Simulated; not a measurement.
# The substitutional impurity Be_K in KCl (Fm-3m) at charge +1

Aim: the structure, spin and electronic states of Be_K in KCl (Fm-3m) with charge +1. The model is a cell of 54 host atoms with 1 K taken out and 1 Be put in.

Program: an electronic-structure code. Level of theory: plane-wave PAW DFT, PBEsol; relaxation and single points of a defect supercell at fixed charge in a uniform background. Results are calculated unless marked as measured.

## Step 1: Starting point

The cell holds 54 atoms: 26 K, 27 Cl and 1 Be. Its edges and angles: a = 13.243 Å, b = 13.243 Å, c = 13.243 Å, α = 60.0°, β = 60.0°, γ = 60.0°. It derives from KCl (space group Fm-3m). Nearest the centre at fractional (0.667, 0.667, 0.333): Be51 at 0.00 Å, Cl28 at 3.12 Å, Cl44 at 3.12 Å, Cl32 at 3.12 Å, Cl34 at 3.12 Å, Cl46 at 3.12 Å, Cl50 at 3.12 Å, K13 at 4.41 Å. The cell carries charge +1.

The host's dielectric constants go in as inputs: 2.38 for the electrons alone, 5.25 with the ions, from a response run on this crystal (DFPT, PBEsol) at that run's own cell.

The cell's shortest repeat is 13.2 Å.

## Step 2: Relaxing the atoms, PBEsol

Random displacements of about 0.05 Å break the site symmetry at the start, so that the relaxation can reach a distorted minimum if there is one. Forces are taken at one point at (¼, ¼, ¼). The cell holds 1 electron fewer than the neutral one, with a uniform background that keeps it neutral on the whole.

The input, qp1.relax/input.yaml:

```yaml
crystal:
  lattice:
    - [0.0, 9.36444517, 9.36444517]
    - [9.36444517, 0.0, 9.36444517]
    - [9.36444517, 9.36444517, 0.0]
  atoms:
    - { symbol: K, position: [0.0, 0.0, 0.0] }
    - { symbol: Cl, position: [0.16666667, 0.16666667, 0.16666667] }
    - { symbol: K, position: [0.0, 0.0, 0.33333333] }
    - { symbol: Cl, position: [0.16666667, 0.16666667, 0.5] }
    - { symbol: K, position: [0.0, 0.0, 0.66666667] }
    - { symbol: Cl, position: [0.16666667, 0.16666667, 0.83333333] }
    - { symbol: K, position: [0.0, 0.33333333, 0.0] }
    - { symbol: Cl, position: [0.16666667, 0.5, 0.16666667] }
    - { symbol: K, position: [0.0, 0.33333333, 0.33333333] }
    - { symbol: Cl, position: [0.16666667, 0.5, 0.5] }
    - { symbol: K, position: [0.0, 0.33333333, 0.66666667] }
    - { symbol: Cl, position: [0.16666667, 0.5, 0.83333333] }
    - { symbol: K, position: [0.0, 0.66666667, 0.0] }
    - { symbol: Cl, position: [0.16666667, 0.83333333, 0.16666667] }
    - { symbol: K, position: [0.0, 0.66666667, 0.33333333] }
    - { symbol: Cl, position: [0.16666667, 0.83333333, 0.5] }
    - { symbol: K, position: [0.0, 0.66666667, 0.66666667] }
    - { symbol: Cl, position: [0.16666667, 0.83333333, 0.83333333] }
    - { symbol: K, position: [0.33333333, 0.0, 0.0] }
    - { symbol: Cl, position: [0.5, 0.16666667, 0.16666667] }
    - { symbol: K, position: [0.33333333, 0.0, 0.33333333] }
    - { symbol: Cl, position: [0.5, 0.16666667, 0.5] }
    - { symbol: K, position: [0.33333333, 0.0, 0.66666667] }
    - { symbol: Cl, position: [0.5, 0.16666667, 0.83333333] }
    - { symbol: K, position: [0.33333333, 0.33333333, 0.0] }
    - { symbol: Cl, position: [0.5, 0.5, 0.16666667] }
    - { symbol: K, position: [0.33333333, 0.33333333, 0.33333333] }
    - { symbol: Cl, position: [0.5, 0.5, 0.5] }
    - { symbol: K, position: [0.33333333, 0.33333333, 0.66666667] }
    - { symbol: Cl, position: [0.5, 0.5, 0.83333333] }
    - { symbol: K, position: [0.33333333, 0.66666667, 0.0] }
    - { symbol: Cl, position: [0.5, 0.83333333, 0.16666667] }
    - { symbol: K, position: [0.33333333, 0.66666667, 0.33333333] }
    - { symbol: Cl, position: [0.5, 0.83333333, 0.5] }
    - { symbol: K, position: [0.33333333, 0.66666667, 0.66666667] }
    - { symbol: Cl, position: [0.5, 0.83333333, 0.83333333] }
    - { symbol: K, position: [0.66666667, 0.0, 0.0] }
    - { symbol: Cl, position: [0.83333333, 0.16666667, 0.16666667] }
    - { symbol: K, position: [0.66666667, 0.0, 0.33333333] }
    - { symbol: Cl, position: [0.83333333, 0.16666667, 0.5] }
    - { symbol: K, position: [0.66666667, 0.0, 0.66666667] }
    - { symbol: Cl, position: [0.83333333, 0.16666667, 0.83333333] }
    - { symbol: K, position: [0.66666667, 0.33333333, 0.0] }
    - { symbol: Cl, position: [0.83333333, 0.5, 0.16666667] }
    - { symbol: K, position: [0.66666667, 0.33333333, 0.33333333] }
    - { symbol: Cl, position: [0.83333333, 0.5, 0.5] }
    - { symbol: K, position: [0.66666667, 0.33333333, 0.66666667] }
    - { symbol: Cl, position: [0.83333333, 0.5, 0.83333333] }
    - { symbol: K, position: [0.66666667, 0.66666667, 0.0] }
    - { symbol: Cl, position: [0.83333333, 0.83333333, 0.16666667] }
    - { symbol: Be, position: [0.66666667, 0.66666667, 0.33333333] }
    - { symbol: Cl, position: [0.83333333, 0.83333333, 0.5] }
    - { symbol: K, position: [0.66666667, 0.66666667, 0.66666667] }
    - { symbol: Cl, position: [0.83333333, 0.83333333, 0.83333333] }
  host:
    repeats: [3, 3, 3]
    atoms:
      - { symbol: K, position: [0.0, 0.0, 0.0] }
      - { symbol: Cl, position: [0.5, 0.5, 0.5] }
total_charge: 1
basis:
  ecutwfc: 420
  xc_grid: 2
hamiltonian:
  xc: pbesol
kpoints:
  mp_grid: { grid: [1, 1, 1], shift: [0.25, 0.25, 0.25] }
scf:
  occupations: { method: fixed }
  max_iter: 100
output:
  forces: true
  charged_corrections:
    epsilon: 2.38
    static_epsilon: 5.25
    defect_position: [0.666667, 0.666667, 0.333333]
relax:
  f_tol: 0.02
  max_steps: 80
  random_displacement: { amplitude: 0.05, seed: 7317 }
checkpoint:
  write: "../qp1.relax.run"
  compress: false
  write_wavefunctions: true
  write_every: 100000
```

On the command line:

```bash
dft run input.yaml --threads 4 --pin off --max-ram 7536MiB --backend cpu --events-out ev --progress --plain --runs-dir out
```

Numbers of over 12 decimals in the logs are rounded to 6 here.

What it wrote:

```text
[... repeated set-up lines and file paths are left out, and long positions are rounded to six places ...]
Engine: dft, aarch64-unknown-linux-gnu
Pseudopotentials: kind: paw
Pseudopotential: K, paw, valence charge 9, recommended cutoff 420 eV (normal), K.paw
Pseudopotential: Cl, paw, valence charge 7, recommended cutoff 420 eV (normal), Cl.paw
Pseudopotential: Be, paw, valence charge 2, recommended cutoff 420 eV (normal), Be.paw
Functional definition: PBEsol
  exchange = pbesol_x
  correlation = pbesol_c
Crystal: 54 atoms, lattice volume = 1642.389 Å³
Basis set: ecut = 420 eV, 32143 PW (Γ), exchange–correlation on 180×180×180 points (8 copies of the dense FFT grid, shifted against one another)
Bands: 266, of which v1, the nominal top of the filled ones, is band 212 counted from 1 (211 counted from 0)
Symmetry: 1 space group operations
k-points: 1
Non-local potential: K, projectors of the file, l = 0: 3, l = 1: 2, l = 2: 2
Non-local potential: Cl, projectors of the file, l = 0: 2, l = 1: 2, l = 2: 2
Non-local potential: Be, projectors of the file, l = 0: 2, l = 1: 2, l = 2: 1
PAW form: soft (Blöchl's): semilocal exchange-correlation on the pseudo side does not see the compensation charge
PAW frozen core: K, regenerated for the run's functional, and the local potential with it (the file was generated under x = pbe(κ = 0.804, μ = 0.219515), c = pbe(β = 0.066725))
PAW frozen core: Cl, regenerated for the run's functional, and the local potential with it (the file was generated under x = pbe(κ = 0.804, μ = 0.219515), c = pbe(β = 0.066725))
PAW frozen core: Be, regenerated for the run's functional, and the local potential with it (the file was generated under x = pbe(κ = 0.804, μ = 0.219515), c = pbe(β = 0.066725))
PAW one-centre angular grid: K, 110 points (default); XC on 64 Gauss nodes
PAW one-centre angular grid: Cl, 110 points (default); XC on 64 Gauss nodes
PAW one-centre angular grid: Be, 110 points (default); XC on 64 Gauss nodes
Initial density: superposition of atomic densities (neutral atoms scaled as one to the charged cell's electrons: chi_scale 0, normalization atom), corrected by the library's trained network
Initial wavefunctions: pseudopotential atomic-orbital guess
Functional: x = pbesol(κ = 0.804, μ = 0.123457), c = pbesol(β = 0.046)
SCF iter   1: F=—  HF=-68251.771517 eV  |F-HF|=—  |Δ(HF+E_count)|=         —  Δρ=5.22e-3  dr2=2.86e0  ethr=1.77e-3  ⟨swp⟩=5.0  Hψ=768  notcnv=0  defer=50
preconditioner: auto → Resta (q_TF=auto, 2.177 Å⁻¹)  ε∞=2.5  [insulator: Δε(μ)=2.826 eV  Ē_g=14.218 eV  n_scr=282 (ndim 8)  ℏωp=17.7 eV  f_vac=0.078  ε∞_Penn≈2.5]
SCF iter   2: F=—  HF=-68250.933381 eV  |F-HF|=—  |Δ(HF+E_count)|=   8.38e-1  Δρ=2.78e-3  dr2=4.94e-1  ethr=6.75e-4  ⟨swp⟩=4.0  Hψ=374  notcnv=0  defer=51
SCF iter   3: F=—  HF=-68250.740664 eV  |F-HF|=—  |Δ(HF+E_count)|=   1.93e-1  Δρ=1.14e-3  dr2=4.40e-2  ethr=1.16e-4  ⟨swp⟩=4.0  Hψ=477  notcnv=0  defer=52
SCF iter   4: F=—  HF=-68250.727945 eV  |F-HF|=—  |Δ(HF+E_count)|=   1.27e-2  Δρ=3.35e-4  dr2=5.40e-3  ethr=1.04e-5  ⟨swp⟩=3.0  Hψ=407  notcnv=0  defer=52
SCF iter   5: F=—  HF=-68250.724602 eV  |F-HF|=—  |Δ(HF+E_count)|=   3.34e-3  Δρ=1.36e-4  dr2=4.75e-4  ethr=1.27e-6  ⟨swp⟩=2.0  Hψ=454  notcnv=0  defer=52
SCF iter   6: F=—  HF=-68250.724683 eV  |F-HF|=—  |Δ(HF+E_count)|=   8.08e-5  Δρ=3.49e-5  dr2=2.40e-5  ethr=1.12e-7  ⟨swp⟩=2.0  Hψ=378  notcnv=0  defer=52
SCF iter   7: F=-68250.724717 eV  HF=-68250.724717 eV  |F-HF|=5.68e-7  |Δ(HF+E_count)|=   3.39e-5  Δρ=8.37e-6  dr2=1.94e-6  ethr=2.36e-9  ⟨swp⟩=4.0  Hψ=774  notcnv=0
SCF 1 converged in 7 iterations: F = -68250.724717 eV  dr2 = 1.94e-6
  greatest PAW one-centre occupation: 0.987 electrons in one spin orbital (limit 2), on the K atom at site 36 (counted from 0), in its partial waves of l = 0
relax step   1: F+E_penalty+E_count = -68250.72471724 eV  Δ(F+E_penalty+E_count) = +0.000e0 eV  max|allowed force component| = 1.289e0 eV/Å  Δτ_max = 0.0000 Å  (7 SCF iters, dr2 threshold 1.00e-5 eV, accepted)
[... the SCF cycles and remarks between the steps are left out from here to the last step ...]
relax step   2: F+E_penalty+E_count = -68252.10466798 eV  Δ(F+E_penalty+E_count) = -1.380e0 eV  max|allowed force component| = 1.199e0 eV/Å  Δτ_max = 0.1949 Å  (5 SCF iters, dr2 threshold 1.00e-4 eV, accepted)
relax step   3: F+E_penalty+E_count = -68253.21057273 eV  Δ(F+E_penalty+E_count) = -1.106e0 eV  max|allowed force component| = 1.172e0 eV/Å  Δτ_max = 0.1936 Å  (4 SCF iters, dr2 threshold 8.99e-5 eV, accepted)
relax step   4: F+E_penalty+E_count = -68254.08943884 eV  Δ(F+E_penalty+E_count) = -8.789e-1 eV  max|allowed force component| = 1.008e0 eV/Å  Δτ_max = 0.1950 Å  (4 SCF iters, dr2 threshold 1.00e-4 eV, accepted)
relax step   5: F+E_penalty+E_count = -68254.65115615 eV  Δ(F+E_penalty+E_count) = -5.617e-1 eV  max|allowed force component| = 3.932e-1 eV/Å  Δτ_max = 0.1950 Å  (5 SCF iters, dr2 threshold 1.00e-4 eV, accepted)
relax step   6: F+E_penalty+E_count = -68254.85106839 eV  Δ(F+E_penalty+E_count) = -1.999e-1 eV  max|allowed force component| = 5.131e-1 eV/Å  Δτ_max = 0.1950 Å  (5 SCF iters, dr2 threshold 2.35e-5 eV, accepted)
relax step   7: F+E_penalty+E_count = -68255.08736137 eV  Δ(F+E_penalty+E_count) = -2.363e-1 eV  max|allowed force component| = 5.357e-1 eV/Å  Δτ_max = 0.1924 Å  (5 SCF iters, dr2 threshold 4.01e-5 eV, accepted)
relax step   8: F+E_penalty+E_count = -68255.39012080 eV  Δ(F+E_penalty+E_count) = -3.028e-1 eV  max|allowed force component| = 5.121e-1 eV/Å  Δτ_max = 0.1969 Å  (5 SCF iters, dr2 threshold 1.00e-4 eV, accepted)
relax step   9: F+E_penalty+E_count = -68255.58778219 eV  Δ(F+E_penalty+E_count) = -1.977e-1 eV  max|allowed force component| = 2.787e-1 eV/Å  Δτ_max = 0.2000 Å  (5 SCF iters, dr2 threshold 1.00e-4 eV, accepted)
relax step  10: F+E_penalty+E_count = -68255.68345797 eV  Δ(F+E_penalty+E_count) = -9.568e-2 eV  max|allowed force component| = 9.682e-2 eV/Å  Δτ_max = 0.1901 Å  (5 SCF iters, dr2 threshold 2.30e-5 eV, accepted)
relax step  11: F+E_penalty+E_count = -68255.68367647 eV  Δ(F+E_penalty+E_count) = -2.185e-4 eV  max|allowed force component| = 1.314e-1 eV/Å  Δτ_max = 0.2000 Å  (6 SCF iters, dr2 threshold 1.13e-6 eV, accepted)
relax step  12: F+E_penalty+E_count = -68255.71780865 eV  Δ(F+E_penalty+E_count) = -3.413e-2 eV  max|allowed force component| = 3.683e-2 eV/Å  Δτ_max = 0.1211 Å  (5 SCF iters, dr2 threshold 2.08e-6 eV, accepted)
SCF iter   1: F=—  HF=-68255.722063 eV  |F-HF|=—  |Δ(HF+E_count)|=         —  Δρ=2.98e-4  dr2=2.01e-3  ethr=4.72e-6  ⟨swp⟩=5.0  Hψ=588  notcnv=0  defer=52
SCF iter   2: F=—  HF=-68255.721470 eV  |F-HF|=—  |Δ(HF+E_count)|=   5.93e-4  Δρ=1.05e-4  dr2=1.81e-4  ethr=4.74e-7  ⟨swp⟩=2.0  Hψ=431  notcnv=0  defer=52
SCF iter   3: F=—  HF=-68255.721453 eV  |F-HF|=—  |Δ(HF+E_count)|=   1.66e-5  Δρ=3.45e-5  dr2=1.31e-5  ethr=4.27e-8  ⟨swp⟩=2.0  Hψ=380  notcnv=0  defer=48
SCF iter   4: F=—  HF=-68255.718517 eV  |F-HF|=—  |Δ(HF+E_count)|=   2.94e-3  Δρ=3.60e-6  dr2=3.72e-7  ethr=3.08e-9  ⟨swp⟩=2.0  Hψ=419  notcnv=0  defer=47
SCF iter   5: F=-68255.718517 eV  HF=-68255.718517 eV  |F-HF|=1.35e-8  |Δ(HF+E_count)|=   2.75e-7  Δρ=1.38e-6  dr2=4.64e-8  ethr=2.36e-11  ⟨swp⟩=4.0  Hψ=775  notcnv=0
SCF 13 converged in 5 iterations: F = -68255.718517 eV  dr2 = 4.64e-8
relax step  13: F+E_penalty+E_count = -68255.71851735 eV  Δ(F+E_penalty+E_count) = -7.087e-4 eV  max|allowed force component| = 8.437e-3 eV/Å  Δτ_max = 0.0121 Å  (5 SCF iters, accepted)
NSCF: frozen V_eff on 1 k-points
the band table was solved once a step of the walk had ended and its energy, with any forces and stress, was formed, with the checks that follow a solve (1268 applications of the Hamiltonian). They found nothing against the state; [...]
SCF converged after 5 iterations
Free energy (F): -68255.718517 eV
Harris-Foulkes:  -68255.718517 eV  (|F-HF|=1.35e-8)
Internal energy: -68255.718517 eV  (E = F + TS)
E sigma→0 (E₀):  -68255.718517 eV
Fermi energy:    1.166782 eV
--- Per-component energies (eV) ---
  E_band       = -3424.845538
  E_kinetic    = 10972.509226
  E_local      = -22139.957249  (includes V_loc(G=0)·N_el)
  E_nonlocal   = 1135.297334
  E_hartree    = 7430.727800
  E_xc         = -6357.809490
  E_vxc        = -7561.539000  (∫ρ·V_xc dr)
  E_paw        = -37193.028779  (= ΣΔE_a)
  E_vpaw       = -692.613097  (= ΣTr[D̂ρ^β])
  E_aug_tail   = 0.002427  (compensation charges beyond the density's cutoff)
  E_ewald      = -22108.392000
  E_core_change = 4.932212  (= ΣΔE_core)
  E_smearing   = -0.000000  (= −TS)
  E_closure    = 0.000000  (closes the sum)
  E_deformation_potential = 10.006423  (in the stress; not in F)
  Σ components = -68255.718517   (vs F -68255.718517, Δ=0.00e0)
--- Forces (eV/Å), atoms counted from 1 ---
  atom   1  K     -0.00042192     0.00043378    -0.00053767
  atom   2  Cl    -0.00042269     0.00093106    -0.00000304
  [... 12 atoms left out ...]
  atom  15  K     -0.00056831    -0.00028924    -0.00060072
  [... 12 atoms left out ...]
  atom  28  Cl     0.00192068    -0.00207862    -0.00206664
  [... 3 atoms left out ...]
  atom  32  Cl    -0.00036344    -0.00084217    -0.00000136
  atom  33  K      0.00074571    -0.00013113     0.00039122
  atom  34  Cl     0.00073371     0.00026913     0.00007052
  [... 9 atoms left out ...]
  atom  44  Cl     0.00189365    -0.00019696     0.00007798
  [... 1 atom left out ...]
  atom  46  Cl     0.00016671    -0.00239974     0.00003135
  atom  47  K     -0.00058465    -0.00047380     0.00056214
  [... 2 atoms left out ...]
  atom  50  Cl     0.00203136    -0.00217238     0.00227118
  atom  51  Be    -0.00705967     0.00764673    -0.00029937
  [... 3 atoms left out ...]
  max |Σ_I F_I| component: 1.21e-4 eV/Å
--- Charged-cell corrections in eV (Makov–Payne, q = +1.000 e, ε = 5.250) ---
  F (periodic)     = -68255.718517  (uncorrected; the corrections below are reported, never added to it)
  E_corr1          = +0.335720  (monopole, q²α_M/2εL)
  F Makov-Payne    = -68255.382798  (F + E_corr1; no measured alignment; for a localised charge, not one spread in a band: unchecked)
  no potential alignment in this run, which stands beside a crystal: run the host's input off dft write-host-input, and read the two finished runs by dft place-levels (neither reads a slab, a wire or a sheet, whose cell leaves a vacuum)
--- Band table (eV) ---
  k-point 0: bands = ["-26.3511", "-26.3489", "-26.3226", "-26.3223", [... 258 left out ...] "9.3811", "9.4128", "9.5176", "9.5732"]
--- Relaxed structure (13 steps of the walk, 13 accepted, 0 SCFs on fresh bases) ---
  F+E_penalty+E_count = -68255.71851735 eV   max|allowed force component| = 8.437e-3 eV/Å
  atoms:
    - { symbol: K, position: [0.000460, 0.011930, -0.006202] }
    - { symbol: Cl, position: [0.167395, 0.165489, 0.161000] }
    [... 12 atoms left out ...]
    - { symbol: K, position: [0.001401, 0.664440, 0.331972] }
    [... 12 atoms left out ...]
    - { symbol: Cl, position: [0.574648, 0.566068, 0.429688] }
    [... 3 atoms left out ...]
    - { symbol: Cl, position: [0.485197, 0.847661, 0.150936] }
    - { symbol: K, position: [0.334056, 0.677953, 0.322246] }
    - { symbol: Cl, position: [0.485213, 0.847716, 0.516081] }
    [... 9 atoms left out ...]
    - { symbol: Cl, position: [0.829810, 0.503063, 0.202397] }
    [... 1 atom left out ...]
    - { symbol: Cl, position: [0.829854, 0.503054, 0.464646] }
    - { symbol: K, position: [0.668487, 0.331469, 0.664929] }
    [... 2 atoms left out ...]
    - { symbol: Cl, position: [0.766830, 0.758244, 0.237384] }
    - { symbol: Be, position: [0.741670, 0.591224, 0.333520] }
    [... 3 atoms left out ...]
```

Run time: 3.2 min. Hardware: 4 threads of Arm Neoverse V1, shared host; peak memory 2.7 GiB; 12 min of CPU time.

Relaxation path:

```csv
step,energy less that of the first step (eV),largest force component (eV/Å)
1,0.0000,1.2886
2,-1.3800,1.1990
3,-2.4859,1.1717
4,-3.3647,1.0077
5,-3.9264,0.3932
6,-4.1264,0.5131
7,-4.3626,0.5357
8,-4.6654,0.5121
9,-4.8631,0.2787
10,-4.9587,0.0968
11,-4.9590,0.1314
12,-4.9931,0.0368
13,-4.9938,0.0084
```

The atoms that moved most (Å, from the sites as typed, ahead of the random displacement, the mean shift of all atoms taken out):

```csv
atom,dx,dy,dz,length
Cl28,-0.037,0.038,1.322,1.323
Cl50,-0.038,0.037,-1.322,1.323
Be51,-0.702,0.702,0.000,0.993
Cl44,0.366,0.299,0.000,0.473
Cl46,-0.300,-0.366,0.000,0.473
K9,-0.204,0.204,0.000,0.289
Cl34,0.288,0.010,0.000,0.288
Cl32,-0.010,-0.288,0.000,0.288
```

The largest force component ends at 0.0084 eV/Å, within the tolerance of 0.02 eV/Å. The energy fell by 4.99 eV, counted from the randomly displaced start.

Neighbours of Be51 at the end:

```csv
atom,distance (Å)
Cl50,2.030
Cl28,2.030
Cl44,2.093
Cl46,2.093
K9,3.711
K13,4.002
K45,4.002
K15,4.002
K47,4.002
```

(Continued in part 2 of 2.)

[Logs are printed without paths, hosts, clocks, repeated set-up lines and the standing remarks that a program may print on its own settings, such as how far it seeks lower states.]

[Hosts, paths, dates, database ids (printed as entryN), source tags and the programs' standing remarks are cut or masked in the printed files.]

[A defect's name tells the site on which it was built; relaxed atoms can leave that site.]

[For some hosts the program warned that the k-mesh of the response run may be too coarse for force constants and the static dielectric constant; such warnings are not shown here.]
